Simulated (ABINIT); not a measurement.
# TlCl (Pm-3m): G0W0 with ABINIT, start to end, part 3 of 3

Wanted: ground state, empty states, screening and self-energy for TlCl (Pm-3m).

ABINIT 10.8.3; PBE and many-body steps on it, plane waves. Known limits of the many-body steps: not at the basis limit; no spin-orbit coupling; coarse k mesh.

So far. Step 3 (Bands along the symmetry lines): The gap is 2.082 eV, as in the run before at this level. Step 4 (Empty states on the mesh, 4×4×4 mesh, 90 bands): On this mesh the gap is 2.082 eV.

The database entry behind the starting cell differs from later determinations by our own check (0.1 to 0.3 % short, probably kX units), so it need not match the best structure at ambient conditions.

## Step 5: Screening, 4×4×4 mesh, 82 bands, screening to 130.6 eV

The RPA dielectric matrix is built and inverted for each q.

This step: RPA screening on PBE, plane waves, norm-conserving pseudopotentials.

run.abi reads:

```
acell 3*1.0 Angstrom
rprim 
  3.834000000000 0.000000000000 0.000000000000
  0.000000000000 3.834000000000 0.000000000000
  0.000000000000 0.000000000000 3.834000000000
ntypat 2
znucl 81 17
natom 2
typat 1 2
xred 
  0.000000000000 0.000000000000 0.000000000000
  0.500000000000 0.500000000000 0.500000000000
pp_dirpath "pseudos"
pseudos "Tl.upf, Cl.upf"
ecut 34
ngkpt 4 4 4
nshiftk 1
shiftk 0 0 0
kptopt 1
chksymbreak 0
istwfk *1
occopt 1
irdwfk 1
optdriver 3
nband 82
ecuteps 4.8
inclvkb 2
awtr 1
symchi 1
indata_prefix "in"
outdata_prefix "out"
tmpdata_prefix "tmp"
```

The run is started by

```
$ OMP_NUM_THREADS=1 mpirun -n 8 abinit run.abi > log
```

Numbers of over 12 decimals in the logs are rounded to 6 here.

The program printed:

```text
.Version 10.8.3 of ABINIT. v10.8.2 released Aug 2026.

 Symmetries : space group Pm -3 m (#221); Bravais cP (primitive cubic)
[... echo of the input left out ...]
== DATASET  1 ==================================================================
-   mpi_nproc: 8, omp_nthreads: 1 (-1 if OMP is not activated)

--- !DatasetInfo
iteration_state: {dtset: 1, }
dimensions: {natom: 2, nkpt: 10, mband: 82, nsppol: 1, nspinor: 1, nspden: 1, mpw: 3695, }
cutoff_energies: {ecut:  34.0, pawecutdg:  -1.0, }
electrons: {nelect:   2.80000000E+01, charge:   0.00000000E+00, occopt:   1.00000000E+00, tsmear:   1.00000000E-02, }

 SCREENING: Calculation of the susceptibility and dielectric matrices

 Based on a program developped by R.W. Godby, V. Olevano, G. Onida, and L. Reining.
 Incorporated in ABINIT by V. Olevano, G.-M. Rignanese, and M. Torrent.
.Using double precision arithmetic ; gwpc =  8

[... cell and pseudopotentials left out ...]
--------------------------------------------------------------------------------

 ==== K-mesh for the wavefunctions ====
 Number of points in the irreducible wedge :    10
[... list of points left out ...]
 Together with 48 symmetry operations and time-reversal symmetry
 yields    64 points in the full Brillouin Zone.

 ==== Q-mesh for the screening function ====
 Number of points in the irreducible wedge :    10
[... list of points left out ...]
 Together with 48 symmetry operations and time-reversal symmetry
 yields    64 points in the full Brillouin Zone.

 setmesh: FFT mesh size selected  =    25x   25x   25
          total number of points  =        15625

 vcoul_init : cutoff-mode = AUXILIARY_FUNCTION
 q-points for optical limit:   1
     1)      0.000010    0.000020    0.000030

- screening: taking advantage of time-reversal symmetry
- Maximum band index for partially occupied states nbvw = 14
- Remaining bands to be divided among processors   nbcw = 68
- Number of bands treated by each node ~8

 Number of electrons calculated from density =   28.0000; Expected =   28.0000
 average of density, n =  0.073622
 r_s =    1.4801
 omega_plasma =   26.1733 [eV]

 calculating chi0 at frequencies [eV] :
  1    0.000000E+00    0.000000E+00
  2    0.000000E+00    2.617328E+01

--------------------------------------------------------------------------------
  q-point number  1        q = ( 0.000000, 0.000000, 0.000000) [r.l.u.]
--------------------------------------------------------------------------------
[... chi0 elements left out ...]
 For q-point:  0.000010 0.000020 0.000030
  dielectric constant =   5.5091
  dielectric constant without local fields =   6.4495

  Average fulfillment of the sum rule on Im[epsilon] for q-point    1 :     61.67  [%]
[... wings left out ...]
  q-point number  2        q = ( 0.250000, 0.000000, 0.000000) [r.l.u.]
--------------------------------------------------------------------------------
[... chi0 elements left out ...]
  Average fulfillment of the sum rule on Im[epsilon] for q-point    2 :     78.57  [%]

 [... 8 further q-points ...]
```

The job ended after 10 s (8 MPI ranks of Arm Neoverse V2, shared host; peak memory 1.2 GiB; 80 s of CPU time).

This step gave:

```yaml
eps_infinity_with_local_fields_on_this_mesh_along_the_program_s_q_direction: 5.509
the_same_without_local_fields: 6.449
plasma_frequency: 26.17 eV
plane_waves_in_the_screening_matrix: 179
```

Local fields lower ε∞ by 15 %. On a Γ-centred mesh this coarse the value itself is usually too large, while a short band sum pulls it down.

## Step 6: Self-energy, 4×4×4 mesh, 82 bands, screening to 130.6 eV

The self-energy is evaluated for the states that the input lists, and the levels follow from it, in one-shot runs by the linearised quasiparticle equation.

This step: G0W0 on PBE, plane waves, norm-conserving pseudopotentials.

Changes to run.abi since step 5:

```diff
@@ -23,8 +23,17 @@
 irdwfk 1
-optdriver 3
+optdriver 4
 nband 82
+gwcalctyp 0
+ecutsigx 34
+symsigma 1
+nkptgw 2
+kptgw 
+  0.5000000000 0.0000000000 0.0000000000
+  0.0000000000 0.0000000000 0.0000000000
+bdgw 
+  12 17
+  12 16
 ecuteps 4.8
-inclvkb 2
-awtr 1
-symchi 1
+irdscr 1
+ppmodel 1
 indata_prefix "in"
```

The program printed:

```text
.Version 10.8.3 of ABINIT. v10.8.2 released Aug 2026.

 Symmetries : space group Pm -3 m (#221); Bravais cP (primitive cubic)
[... echo of the input left out ...]
== DATASET  1 ==================================================================
-   mpi_nproc: 8, omp_nthreads: 1 (-1 if OMP is not activated)

--- !DatasetInfo
iteration_state: {dtset: 1, }
dimensions: {natom: 2, nkpt: 10, mband: 82, nsppol: 1, nspinor: 1, nspden: 1, mpw: 3695, }
cutoff_energies: {ecut:  34.0, pawecutdg:  -1.0, }
electrons: {nelect:   2.80000000E+01, charge:   0.00000000E+00, occopt:   1.00000000E+00, tsmear:   1.00000000E-02, }

 SIGMA: Calculation of the GW corrections

 Based on a program developped by R.W. Godby, V. Olevano, G. Onida, and L. Reining.
 Incorporated in ABINIT by V. Olevano, G.-M. Rignanese, and M. Torrent.
.Using double precision arithmetic ; gwpc =  8

[... cell and pseudopotentials left out ...]
--------------------------------------------------------------------------------

 ==== K-mesh for the wavefunctions ====
 Number of points in the irreducible wedge :    10
[... list of points left out ...]
 Together with 48 symmetry operations and time-reversal symmetry
 yields    64 points in the full Brillouin Zone.

 ==== Q-mesh for screening function ====
 Number of points in the irreducible wedge :    10
[... list of points left out ...]
 Together with 48 symmetry operations and time-reversal symmetry
 yields    64 points in the full Brillouin Zone.

 vcoul_init : cutoff-mode = AUXILIARY_FUNCTION
 q-points for optical limit:   1
     1)      0.000010    0.000020    0.000030
 setmesh: FFT mesh size selected  =    40x   40x   40
          total number of points  =        64000

 Number of electrons calculated from density =   28.0000; Expected =   28.0000
 average of density, n =  0.073622
 r_s =    1.4801
 omega_plasma =   26.1733 [eV]

 === KS Band Gaps ===
  >>>> For spin  1
   Minimum direct gap =   2.0816 [eV], located at k-point      :   0.5000  0.0000  0.0000
   Fundamental gap    =   2.0816 [eV], Top of valence bands at :   0.5000  0.0000  0.0000
                                       Bottom of conduction at :   0.5000  0.0000  0.0000
 SIGMA fundamental parameters:
 PLASMON POLE MODEL  1
 number of plane-waves for SigmaX                 3695
 number of plane-waves for SigmaC and W            179
 number of plane-waves for wavefunctions          3695
 number of bands                                    82
 number of independent spin polarizations            1
 number of spinorial components                      1
 number of k-points in IBZ                          10
 number of q-points in IBZ                          10
 number of symmetry operations                      48
 number of k-points in BZ                           64
 number of q-points in BZ                           64
 number of frequencies for dSigma/dE                 9
 frequency step for dSigma/dE [eV]                0.25
 number of omega for Sigma on real axis              0
 max omega for Sigma on real axis  [eV]           0.00
 zcut for avoiding poles [eV]                     0.10

 EPSILON^-1 parameters (SCR file):
 dimension of the eps^-1 matrix on file            179
 dimension of the eps^-1 matrix used               179
 number of plane-waves for wavefunctions          3695
 number of bands                                    82
 number of q-points in IBZ                          10
 number of frequencies                               2
 number of real frequencies                          1
 number of imag frequencies                          1

 matrix elements of self-energy operator (all in [eV])

 Perturbative Calculation

--- !SelfEnergy_ee
iteration_state: {dtset: 1, }
kpoint     : [   0.500,    0.000,    0.000, ]
spin       : 1
KS_gap     :    2.082
QP_gap     :    3.218
Delta_QP_KS:    1.136
data: !SigmaeeData |
     Band     E0 <VxcDFT>   SigX SigC(E0)      Z dSigC/dE  Sig(E)    E-E0       E
       12   3.031 -14.475 -18.756   3.098   0.780  -0.282 -15.397  -0.922   2.109
       13   3.031 -14.475 -18.756   3.098   0.780  -0.282 -15.397  -0.922   2.109
       14   4.127 -14.751 -17.532   1.832   0.798  -0.253 -15.508  -0.757   3.370
       15   6.209  -9.276  -5.793  -3.028   0.834  -0.200  -8.897   0.379   6.588
       16  10.684 -10.266  -5.606  -3.676   0.827  -0.210  -9.453   0.813  11.497
       17  10.684 -10.266  -5.606  -3.676   0.827  -0.210  -9.453   0.813  11.497

--- !SelfEnergy_ee
iteration_state: {dtset: 1, }
kpoint     : [   0.000,    0.000,    0.000, ]
spin       : 1
KS_gap     :    9.325
QP_gap     :   10.723
Delta_QP_KS:    1.398
data: !SigmaeeData |
     Band     E0 <VxcDFT>   SigX SigC(E0)      Z dSigC/dE  Sig(E)    E-E0       E
       12   2.600 -13.758 -18.142   3.133   0.779  -0.283 -14.733  -0.975   1.625
       13   2.600 -13.758 -18.142   3.133   0.779  -0.283 -14.733  -0.975   1.625
       14   2.600 -13.758 -18.142   3.133   0.779  -0.283 -14.733  -0.975   1.625
       15  11.926  -8.940  -4.482  -3.948   0.828  -0.207  -8.518   0.422  12.348
       16  11.926  -8.940  -4.482  -3.948   0.828  -0.207  -8.518   0.422  12.348

== END DATASET(S) ==============================================================
================================================================================

 -outvars: echo values of variables after computation  --------
           etotal      0.0000000000E+00
            nband          82
             nkpt          10
          spgroup         221
 [... the other variables as echoed above ...]

 Calculation completed.
```

It took 4.8 s on 8 MPI ranks; peak memory 0.97 GiB; 37 s of CPU time.

Numbers from this step:

* G0W0 gap on the points computed: 3.218 eV
* starting gap on the mesh: 2.082 eV
* k of the valence top: 0.5, 0, 0
* k of the conduction bottom: 0.5, 0, 0
* Z at the valence top: 0.798
* Z at the conduction bottom: 0.834
* least direct G0W0 gap on the computed points: 3.218 eV

The gap on the mesh goes from 2.08 eV to 3.22 eV, a correction of +1.14 eV.

Limits: finite bands, cutoff and mesh; no spin-orbit coupling; coarse k mesh. v1 is the top filled band, c1 the lowest empty one. Levels before and after the correction, in eV, zero at the valence-band top of each column:

```
           conduction bottom  valence top
Kohn-Sham               2.08         0.00
     G0W0               3.22         0.00
```

```
                     level  energy (eV)
Kohn-Sham  (0.5 0 0) v3-v2       -1.096
Kohn-Sham     (0.5 0 0) v1        0.000
Kohn-Sham     (0.5 0 0) c1        2.082
Kohn-Sham  (0.5 0 0) c2-c3        6.557
     G0W0  (0.5 0 0) v3-v2       -1.261
     G0W0     (0.5 0 0) v1        0.000
     G0W0     (0.5 0 0) c1        3.218
     G0W0  (0.5 0 0) c2-c3        8.127
```

## Step 7: Where the time went

Times are wall times on 8 MPI ranks of Arm Neoverse V2, shared host, good to a factor of about two.

```
                          step   time  share  memory (GiB)
                  ground state  7.8 s   17 %          0.55
bands along the symmetry lines  8.6 s   19 %          0.52
      empty states on the mesh   14 s   31 %          0.53
                     screening   10 s   22 %           1.2
                   self-energy  4.8 s   10 %          0.97
```

## Step 8: What came out

| Item | Value |
| --- | --- |
| PBE gap | 2.08 eV, direct |
| G0W0 gap on the mesh | 3.22 eV |
| GW settings | 4×4×4 mesh, 82 bands, screening to 130.6 eV, Godby-Needs plasmon pole |
| known limits | not at the basis limit; no spin-orbit coupling; coarse k mesh |

What this shows: G0W0 moves the gap on the mesh from 2.08 eV to 3.22 eV (+1.14 eV), with Z of 0.80 and 0.83 at the edges. Local fields lower the RPA ε∞ on this mesh from 6.45 to 5.51; a Γ-centred mesh this coarse tends to raise both, most where the direct gap is narrow, while a short band sum lowers them. Only 2 of the mesh's irreducible points were corrected, so a valley elsewhere could overtake. Bands and cutoff are finite, so the gap is not at the basis limit. The miss can reach some tenths of an eV and take either sign; the mesh is an error of its own. In the G0W0 run levels were corrected at 2 k points alone, so a gap called «on the mesh» is the least over those, and an edge elsewhere would be missed. The 4×4×4 mesh is coarse for this cell, which bears on the long-range parts of exchange and screening. Where an edge is built on 6p states of lead, bismuth or thallium, scalar-relativistic gaps usually stand too wide, by a few tenths to over one eV. The many-body steps are scalar-relativistic: spin-orbit coupling is not in them.

[Paths, hosts, dates, memory and timing lines, banners, echoed tables and standing remarks are left out of the program output.]

[Logs are printed without paths, hosts, clocks, repeated set-up lines and the standing remarks that a program may print on its own settings, such as how far it seeks lower states.]

[Runs of the session that timed out or met a known fault of the program may be left out.]

[Hosts, paths, dates, database ids (printed as entryN), source tags and the programs' standing remarks are cut or masked in the printed files.]

[G0W0 gaps are taken among the corrected bands and points alone; a level outside them can change the order at an edge.]

[Where the unnamed code stands beside ABINIT at settings called matched, ABINIT's density can come from a denser mesh and the files from another edition; pairs whose starting gaps differed by over 0.03 eV were left out, so agreement reads better than it is.]
